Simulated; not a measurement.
# Lattice dynamics of EuSe (Fm-3m)

How does EuSe (Fm-3m) vibrate, and is this structure a minimum?

Main program and level: unnamed code; DFT PBEsol+U, scalar-relativistic, plane waves, PAW.

### Step 1. Set-up

It takes space group Fm-3m (No. 225, cubic). The conventional cell has a = 6.105 Å, b = 6.105 Å, c = 6.105 Å, α = 90.00°, β = 90.00°, γ = 90.00°. Eu has 6 Se at 3.05 Å nearest. Nearest to Se lie 6 Eu at 3.05 Å. Farther neighbours and most contacts between anions are not listed.

### Step 2. Response at finite wavevector

Stability and thermal properties need the whole zone. Linear response on a 2×2×2 q mesh gives force constants as far as a supercell of that size would, and the tensors from the zone-centre run are typed in so that the long-range dipole term is interpolated apart.

Contents of input.yaml:

```yaml
crystal:
  lattice:
    - [0.0, 3.0526493579, 3.0526493579]
    - [3.0526493579, 0.0, 3.0526493579]
    - [3.0526493579, 3.0526493579, 0.0]
  atoms:
    - { symbol: Eu, position: [0.0, 0.0, 0.0], spin: 7.56 }
    - { symbol: Se, position: [0.5, 0.5, 0.5] }
kpoints:
  mp_grid: { grid: [8, 8, 8] }
hamiltonian:
  xc: pbesol
  hubbard: { sites: [{ species: Eu, l: f, u_eff: 6.0 }] }
scf:
  occupations: { method: gaussian, width: 0.02 }
  convergence: { dr2_threshold: 1.0e-10 }
output:
  eigenvalues: true
  populations: true
magnetization:
  spin_polarized: true
phonons:
  method: dfpt
  qmesh: [2, 2, 2]
  temperatures: { t_max: 1000, t_step: 50 }
  qpath:
    path:
      - [[0.0, 0.0, 0.0], [0.5, 0.0, 0.5], [0.625, 0.25, 0.625]]
      - [[0.375, 0.375, 0.75], [0.0, 0.0, 0.0], [0.5, 0.5, 0.5], [0.5, 0.25, 0.75], [0.5, 0.0, 0.5]]
    npoints: 10
  non_analytic_term:
    high_frequency_dielectric_tensor: [[7.4441, 0.0, 0.0], [0.0, 7.4441, 0.0], [0.0, 0.0, 7.4441]]
    born_effective_charges:
      - { species: Eu, tensor: [[2.5944, 0.0, 0.0], [0.0, 2.5944, 0.0], [0.0, 0.0, 2.5944]] }
      - { species: Se, tensor: [[-2.5944, 0.0, 0.0], [0.0, -2.5944, 0.0], [0.0, 0.0, -2.5944]] }
    source: "zone-centre run at this cell"
```

On the command line:

```console
$ dft run input.yaml --threads 8 --pin off --max-ram 14336MiB --backend cpu --events-out ev --progress --plain --runs-dir out
```

Numbers of over 12 decimals in the logs are rounded to 6 here.

The log of the run:

```text
Eu: projections on atomic orbitals take those of the free atom [Kr 4d10] 4f7 5s2 5p6 5d0 6s2, of charge +0.00 (hamiltonian.pseudopotentials.projection_atoms); the dataset's partial waves leave at most 1.0e-3 of an orbital's norm unspanned inside its sphere
Se: projections on atomic orbitals take those of the free atom [Ar] 3d10 4s2 4p4, of charge +0.00 (hamiltonian.pseudopotentials.projection_atoms); the dataset's partial waves leave at most 2.3e-6 of an orbital's norm unspanned inside its sphere
Engine: dft, aarch64-unknown-linux-gnu
Pseudopotentials: kind: paw
Pseudopotential: Eu, paw, valence charge 17, recommended cutoff 420 eV (normal), Eu.paw
Pseudopotential: Se, paw, valence charge 16, recommended cutoff 420 eV (normal), Se.paw
Functional definition: PBEsol
  exchange = pbesol_x
  correlation = pbesol_c
Crystal: 2 atoms, lattice volume = 56.893 Å³
Basis set: ecut = 420 eV, 1139 PW (Γ), exchange–correlation on 60×60×60 points (8 copies of the dense FFT grid, shifted against one another)
Bands: 27, of which v1, the nominal top of the filled ones, is band 17 counted from 1 (16 counted from 0)
Symmetry: 48 space group operations
Space group: Fm-3m (ITA 225), of the structure as read, at distance tolerance 3.8e-5 Å
Magnetic group: BNS 225.116 (UNI 1618), of the structure as read, at distance tolerance 3.8e-5 Å
k-points: 29 of 512
Non-local potential: Eu, projectors of the file, l = 0: 3, l = 1: 2, l = 2: 2, l = 3: 3
Non-local potential: Se, projectors of the file, l = 0: 2, l = 1: 2, l = 2: 3, l = 3: 1
PAW form: soft (Blöchl's): semilocal exchange-correlation on the pseudo side does not see the compensation charge
PAW frozen core: Eu, regenerated for the run's functional, and the local potential with it (the file was generated under x = pbe(κ = 0.804, μ = 0.219515), c = pbe(β = 0.066725))
PAW frozen core: Se, regenerated for the run's functional, and the local potential with it (the file was generated under x = pbe(κ = 0.804, μ = 0.219515), c = pbe(β = 0.066725))
PAW one-centre angular grid: Eu, 590 points (default); XC on 64 Gauss nodes
PAW one-centre angular grid: Se, 590 points (default); XC on 64 Gauss nodes
Initial density: superposition of atomic densities (chi_scale 0.1, normalization cell)
Initial wavefunctions: pseudopotential atomic-orbital guess
Functional: x = pbesol(κ = 0.804, μ = 0.123457), c = pbesol(β = 0.046)
Initial density: handed on by an earlier stage of this run
SCF 1 converged in 8 iterations: F = -14092.493673 eV  dr2 = 6.60e-12
  greatest PAW one-centre occupation: 1.000 electrons in one spin orbital (limit 2), on the Eu atom at site 0 (counted from 0), in its partial waves of l = 0
a single point of the input's cell can leave the moments in the input for a lower state (scf.lower_state_search): this run first made a single point of its cell. This run's own SCFs start from the density of the state that the single point found, with the moments in the input. The single point stayed on the moments in the input.
Bands: 25, of which v1, the nominal top of the filled ones, is band 17 counted from 1 (16 counted from 0)
k-points: 59 of 512 (irreducible under 8 space group operations, time reversal used)
Initial density: read from a saved state, or passed on in memory by an earlier SCF of this step, an earlier step, the calling program or the single point that the run made first
Stability of the state it starts from, as read at its close in the collinear treatment: not read negative (Ritz values of 1 − χ₀K, real part plus size of imaginary part, from 0.80 to 1.2, by its mixing steps under the symmetry group of the SCF that read it); nothing settles its magnetic order
Starting moments: Σ|m| = 7.56 μB on 1 of 2 sites; this step starts from the density that it was given
iter 1 solved again at ethr=2.14e-8 eV; its pass at ethr=3.10e-3 eV (dr2=7.07e-6 eV) is discarded
SCF iter   1: F=—  HF=-14092.493673 eV  |F-HF|=—  |Δ(HF+E_count)|=         —  Δρ=3.96e-7 (↑3.96e-7 ↓1.29e-7)  dr2=1.21e-10  dr2_m=2.28e-11  M=7.000 μB ∫|m|=7.142 μB  β_m=0.30  ethr=2.14e-8  ⟨swp⟩=3.9  Hψ=22819  notcnv=0
eigensolver tolerance schedule: the retry pair's looser diagonalisation over-reported the residual by 58680.90 of it (diagonalisation noise at 0.68 of the residual, at the tolerance the schedule requests for it); recorded, not acted on — ethr = c·dr2/N_el stays at c = 1.0e-1
preconditioner: auto → none  [insulator: Δε(μ)=0.468 eV  Ē_g=13.655 eV  σ=0.020 eV  W_gap=1.00  n_scr=14 (ndim 8)  ℏωp=22.6 eV  f_vac=0.013  D(μ)=0.00/eV (n_scr^D=0)  ε∞_Penn≈3.7]
SCF iter   2: F=—  HF=-14092.493673 eV  |F-HF|=—  |Δ(HF+E_count)|=   3.32e-7  Δρ=1.53e-7 (↑1.53e-7 ↓1.26e-7)  dr2=3.51e-11  dr2_m=4.90e-12  M=7.000 μB ∫|m|=7.142 μB  β_m=0.26  ethr=1.00e-12  ⟨swp⟩=6.0  Hψ=19003  notcnv=0
SCF iter   3: F=-14092.493673 eV  HF=-14092.493673 eV  |F-HF|=3.64e-12  |Δ(HF+E_count)|=  1.09e-11  Δρ=9.58e-8 (↑8.67e-8 ↓9.58e-8)  dr2=8.49e-12  dr2_m=2.88e-12  M=7.000 μB ∫|m|=7.142 μB  ethr=1.00e-12  ⟨swp⟩=4.8  Hψ=12468  notcnv=0
SCF 2 converged in 3 iterations: F = -14092.493673 eV  dr2 = 8.49e-12
NSCF: frozen V_eff on 29 k-points
NSCF: frozen V_eff on 29 k-points
DFPT response loops at q = (0, 0, 0) (fractional): preconditioner auto → none (the input reference at scf.mixing.eps_inf says where Resta's filter doesn't serve); β = 0.30; Anderson in place of MSR1
NSCF: frozen V_eff on 130 k-points
DFPT response loops at q = (0, 0, -0.5) (fractional): preconditioner auto → Resta (q_TF=auto, 2.492 Å⁻¹)  ε∞=11.3 (no band partly filled); β = 1.00, the filter's whole step (`scf.mixing.beta` (0.30) is not read by the response loops at its default; to damp them type it under 1.00, their step now; it binds the ground state too); Anderson in place of MSR1
NSCF: frozen V_eff on 118 k-points
DFPT response loops at q = (0, -0.5, -0.5) (fractional): mixed as the last ones told, above
SCF converged after 3 iterations
Magnetization: 7.0000 μB (20.0000 up, 13.0000 down)
Absolute magnetization: 7.1371 μB (∫|ρ↑−ρ↓|, with the PAW one-centre terms)
Spin contamination: 0.0093 ħ² per cell (⟨S²⟩ above its minimum at these occupations)
Per-site moments (μB) at R_I (Å): [(6.876562, 1.259218), (-0.065930, 1.259218)]
Free energy (F): -14092.493673 eV
Harris-Foulkes:  -14092.493673 eV  (|F-HF|=3.64e-12)
Internal energy: -14092.493673 eV  (E = F + TS)
E sigma→0 (E₀):  -14092.493673 eV
Fermi energy:    10.006267 eV
--- Per-component energies (eV) ---
  E_band       = -373.199792
  E_kinetic    = 471.202947
  E_local      = -4340.059865  (includes V_loc(G=0)·N_el)
  E_nonlocal   = -110.546719
  E_hartree    = 1969.441787
  E_xc         = -279.730049
  E_vxc        = -301.134015  (∫ρ·V_xc dr)
  E_hubbard    = 0.124315  (on-site DFT+U / exact-exchange correction)
  E_vhub       = -20.703782  (the Hubbard potential's part of the band-sum identity)
  E_paw        = -8158.717748  (= ΣΔE_a)
  E_vpaw       = -10.841472  (= ΣTr[D̂ρ^β])
  E_aug_tail   = -0.000597  (compensation charges beyond the density's cutoff)
  E_ewald      = -3645.803025
  E_core_change = 1.595282  (= ΣΔE_core)
  E_smearing   = -0.000000  (= −TS)
  E_closure    = 0.000000  (closes the sum)
  Σ components = -14092.493673   (vs F -14092.493673, Δ=0.00e0)
--- Band table (eV; the first three rows and the last of 118) ---
  k-point 0 ↑: bands = [... 13 lower, 8.3601, 8.5451, 8.5451, 8.5451, 9.7723, 9.7723, 9.7723, 11.6606, ... 4 higher]
  k-point 1 ↑: bands = [... 13 lower, 8.3719, 8.5236, 8.5236, 8.5459, 9.2161, 9.4345, 9.4345, 12.0433, ... 4 higher]
  k-point 2 ↑: bands = [... 13 lower, 8.3957, 8.4760, 8.4760, 8.5477, 8.7455, 8.9128, 8.9128, 12.3544, ... 4 higher]
  k-point 58 ↓: bands = [... 13 lower, 13.3923, 13.3923, 15.0847, 15.8027, 16.7945, 18.7545, 18.7545, 19.0324, ... 4 higher]
Occupation matrices written to <dir>
--- Phonons (Γ-DFPT): 2 representative perturbations + reference (Σ response iterations 18) ---
  ASR residual: 7.514e-5 → 0.000e0 eV/Å²; symmetrization residual: 1.961e-11 eV/Å²
  ASR residual per site (eV/Å²): 7.51e-5 5.52e-5
  Γ frequencies (cm⁻¹): 0.00 0.00 0.00 124.43 124.43 124.43
--- Phonons (arbitrary-q DFPT): 3 irreducible q on the 2×2×2 mesh ---
  q = [0.0000, 0.0000, 0.0000] (star 1, of the zone-centre solve; hermiticity 8.45e-13, symmetrization 6.63e-12): -0.00 -0.00 0.00 124.43 124.43 124.43
  q = [0.0000, 0.0000, -0.5000] (star 4, 2 solved perturbations in 150 linear systems a pass and spin channel, the states on 65 of 512 k-point pairs; hermiticity 1.55e-13, symmetrization 5.05e-12): 79.36 79.36 122.52 122.52 126.56 148.58
  q = [0.0000, -0.5000, -0.5000] (star 3, 4 solved perturbations in 154 linear systems a pass and spin channel, the states on 59 of 512 k-point pairs; hermiticity 6.27e-13, symmetrization 1.47e-12): 57.94 57.94 85.77 129.70 129.70 142.15
  sum rule: each row above includes the acoustic sum rule's correction from the zone centre's row sums; it moved no ω² by more than (0.44 cm⁻¹)²
  mesh force constants: q→R imaginary residual 3.19e-17; ASR residual 7.514e-5 → 0.000e0 eV/Å²; symmetrization residual 6.217e-15 eV/Å²
  interpolated dispersion: 63 rows × 6 modes
  density of states and harmonic sums: on the 18×18×18 q-mesh, interpolated from the force constants of a 2×2×2 supercell (with the dipole–dipole term of supplied tensors)
  largest difference from the sums on the solved wave vectors: F 8.17e-2 eV, S 1.14e-4 and C_V 3.22e-5 eV/K
  zero-point energy: 0.039368 eV/cell   skipped modes (ω ≤ 0): 3   left out of the sums: 8.57e-5 of the cell's modes: C_V's classical limit lies that fraction below 3 k_B per atom; for a crystal, a wire or a layer, F and S can be off by more, and a phonons.interpolated_qmesh denser along its periods is the remedy for the sampling
--- Löwdin populations: 2 sites ---
  site symbol       q [e]    m [muB]
     0     Eu     16.7438     7.0854
     1     Se     16.2287    -0.0911
  spilling = 0.000833 (of n_electrons = 33.000000)
```

Wall time 48 s (8 threads of Arm Neoverse V1, shared host); peak memory 1.6 GiB; 5 min of CPU time.

Numbers from this step:

* magnetization: 7 μB
* absolute magnetization: 7.137 μB
* site moments: 6.877, -0.06593 μB
* gap on the k-mesh: 0.4679 eV
* volume per atom: 28.45 Å³
* gap by spin: 0.4679, 1.926 eV
* sum-rule residual before enforcement: 7.51e-5 eV/Å²
* lowest frequency on the path: 0 cm⁻¹
* point group: m-3m
* highest frequency on the path or at a solved wavevector: 174.7 cm⁻¹
* mean frequency: 105.8 cm⁻¹
* Debye temperature (second moment): 206 K
* logarithmic mean frequency: 100.1 cm⁻¹
* highest optical mode at the zone centre (no LO-TO term): 124.4 cm⁻¹
* lowest optical zone-centre mode: 124.4 cm⁻¹
* lowest mode on the q mesh (acoustic modes at Γ apart): 57.94 cm⁻¹

Frequencies (cm⁻¹) solved at each irreducible wavevector; negative means imaginary. Frequencies by wavevector, by row:

```tsv
q in reciprocal lattice units	star	mode 1	mode 2	mode 3	mode 4	mode 5	mode 6
0 0 0	1	0	0	0	124.4	124.4	124.4
0 0 -0.5	4	79.4	79.4	122.5	122.5	126.6	148.6
0 -0.5 -0.5	3	57.9	57.9	85.8	129.7	129.7	142.2
```

Interpolated from a 2×2×2 q mesh, rough between the solved points, with the LO-TO term (at Γ the limit along the path; where Γ stands inside the path, tables give the limit on arrival). Phonon branches along the path, in cm⁻¹:

```tsv
point	branch 1	branch 2	branch 3	branch 4	branch 5	branch 6
Γ	0	0	0	124	124	175
halfway	49	49	94	130	130	148
X	58	58	86	130	130	142
halfway	61	68	85	129	131	142
U	67	82	89	126	132	142
jump to K	67	82	89	126	132	142
halfway	57	68	93	118	134	157
Γ	0	0	0	124	124	175
halfway	56	56	80	123	123	167
L	79	79	122	122	127	149
halfway	75	79	108	123	134	142
W	76	76	90	120	139	139
halfway	65	74	84	126	133	142
X	58	58	86	130	130	142
```

The phonon branches as a text plot (rows in cm⁻¹):

```
    171 |***                      **********
    164 |   *                    *          **
    157 |    **                 *             **
    149 |      *               *                ****
    142 |       * *************                     *************
    135 |        *      *****  ***                   ****  ****
    127 |*******************      *********      ****        ****
    120 |                   *********      ******************
    113 |                   ***                *     *
    106 |                      *              *       **
     98 |       ****       *                            *
     91 |      *    *     *     *            *           ***
     84 |    **      ******                                 *****
     76 |               *  ***** *          *  ************* *
     69 |              * *** ** *             *             ***
     62 |   *         ***      * ***       * *                ***
     55 |       ******          *           *
     47 |  *   *                 ***      **
     40 |    **                   ***     *
     33 |   *                       *    *
     25 | **                        *    *
     18 |                            *  *
     11 | *                          *  *
      4 |*                            **
         Γ           X  U|K            Γ         L        W     X
```

The phonon density of states has structure finer than the step of the table below, so its rows give means over 5 cm⁻¹, whole bins alone (the curve runs from 1 to 175 cm⁻¹). Peaks (cm⁻¹: height): 77.0: 0.121, 99.0: 0.0513, 123.0: 0.162, 141.0: 0.157.

Tetrahedra on a 18×18×18 mesh, mean over bins of 2 cm-1. Interpolated from a 2×2×2 q mesh, rough between the solved points. Phonon density of states against wavenumber; means over each step:

```tsv
wavenumber (cm⁻¹)	phonon density of states (1/cm⁻¹/cell)
5	5.5e-5
10	1.9e-4
15	6.5e-4
20	0.00118
25	0.00206
30	0.00312
35	0.00462
40	0.00672
45	0.00963
50	0.0143
55	0.0240
60	0.0449
65	0.0567
70	0.0734
75	0.102
80	0.0734
85	0.0187
90	0.0239
95	0.0320
100	0.0437
105	0.0292
110	0.0210
115	0.0121
120	0.0675
125	0.127
130	0.115
135	0.0883
140	0.0912
145	0.0420
150	0.0243
155	0.0168
160	0.0129
165	0.00987
170	0.00645
```

The partial phonon density of states has structure finer than the step of the table below, so its rows give means over 10 cm⁻¹, whole bins alone (the curve runs from -10 to 190 cm⁻¹). Peaks (cm⁻¹: height): Eu 76.6: 0.0965, 99.2: 0.0359, 130.6: 0.0302; Se 124.3: 0.104, 140.6: 0.0829.

Phonopy on the run's constants, 17x17x17 mesh, Gaussian sigma 2.0 cm-1. Interpolated from a 2×2×2 q mesh, rough between the solved points. Table of partial phonon density of states by wavenumber; means over each step; values in 1/cm⁻¹/cell:

```tsv
wavenumber (cm⁻¹)	Eu	Se
0	3.9e-5	2.0e-5
10	2.2e-4	1.1e-4
20	8.5e-4	4.2e-4
30	0.00209	9.9e-4
40	0.00483	0.00213
50	0.0111	0.00436
60	0.0318	0.0108
70	0.0615	0.0129
80	0.0609	0.00816
90	0.0193	0.00473
100	0.0301	0.00736
110	0.0158	0.00499
120	0.0121	0.0580
130	0.0272	0.0849
140	0.0127	0.0650
150	0.00399	0.0213
160	0.00350	0.00956
170	0.00198	0.00424
180	7.6e-5	1.5e-4
```

Second derivatives of the energy by pair, one row for each kind of neighbour of each atom listed. Each entry sums the pair over the periodic images of the supercell that the q mesh stands for, and in a polar crystal it holds the long-range dipole part too. Force constants by pair, by row:

```tsv
atom	neighbour	distance (Å)	third of the trace (eV/Å²)	along the pair's line (eV/Å²)
Eu1	itself	0	4.738	–
Eu1	Se	3.053	-0.4911	-1.24
Eu1	Eu	4.317	-0.1977	-1.219
Eu1	Se	5.287	-0.0062	-0.0062
Eu1	Eu	6.105	-0.5927	-0.5927
Se2	itself	0	4.472	–
Se2	Eu	3.053	-0.4911	-1.24
Se2	Se	4.317	-0.1571	-0.6176
Se2	Eu	5.287	-0.0062	-0.0062
Se2	Se	6.105	-0.5709	-0.5709
```

Harmonic thermodynamic functions per atom, from the density of states. Interpolated from a 2×2×2 q mesh, rough between the solved points. Thermodynamic functions, by row:

```tsv
T (K)	F_vib (meV/atom)	S (J/mol-atom/K)	C_V (J/mol-atom/K)
0	19.68	0	0
50	18.65	6.592	12.47
100	12.1	18.27	20.42
200	-15.6	33.77	23.68
300	-55.97	43.53	24.37
400	-104.9	50.57	24.61
500	-160.3	56.08	24.73
600	-220.8	60.6	24.8
700	-285.6	64.42	24.83
800	-354.2	67.74	24.86
900	-425.9	70.67	24.88
1000	-500.6	73.29	24.89
```

Harmonic mean-square displacement, third of the trace. Interpolated from a 2×2×2 q mesh, rough between the solved points. Mean square displacements, by row:

```tsv
T (K)	Eu1 U_eq (Å²)	Se2 U_eq (Å²)
0	0.00139	0.00189
100	0.00303	0.00327
300	0.0084	0.00852
600	0.01667	0.01679
```

Symmetry leaves 3 wavevectors to solve. The lowest mode among them, the acoustic zeros apart, lies at q = (0, -0.5, -0.5) and is real, 57.9 cm⁻¹.

### Step 3. What came out

```json
{"space group (within 0.01 Å)": "Fm-3m", "volume per atom": "28.4 Å³", "gap on the k-mesh": "0.468 eV", "highest optical mode at the zone centre (no LO-TO term)": "124 cm⁻¹", "lowest optical zone-centre mode": "124 cm⁻¹", "lowest mode on the q mesh (acoustic modes at Γ apart)": "57.9 cm⁻¹", "highest frequency on the path or at a solved wavevector": "175 cm⁻¹", "zero-point energy per atom": "19.7 meV", "heat capacity at 300 K": "24.4 J/(mol atoms K)", "vibrational entropy at 300 K": "43.5 J/(mol atoms K)", "Debye temperature (second moment)": "206 K", "imaginary modes on the 2×2×2 q mesh": "none", "net magnetic moment of the cell as run": "7 μB"}
```

What this shows: The structure is a minimum as far as tested: no mode is imaginary at the 3 irreducible wavevectors of the 2×2×2 mesh, and the softest away from the acoustic zeros lies at 58 cm⁻¹. Without the field, the optical modes at Γ form one degenerate level at 124 cm⁻¹. The ferromagnetic order comes from parallel starting moments and need not be the ground state. The q mesh stands for a supercell only 8.6 Å across, so branches between the solved wavevectors are rough. Spin-orbit coupling is left out, which can matter for the heavy elements here. These are harmonic frequencies at zero temperature: anharmonic shifts, linewidths and thermal expansion are left out.

[Logs are printed without paths, hosts, clocks, repeated set-up lines and the standing remarks that a program may print on its own settings, such as how far it seeks lower states.]

[Hosts, paths, dates, database ids (printed as entryN), source tags and the programs' standing remarks are cut or masked in the printed files.]
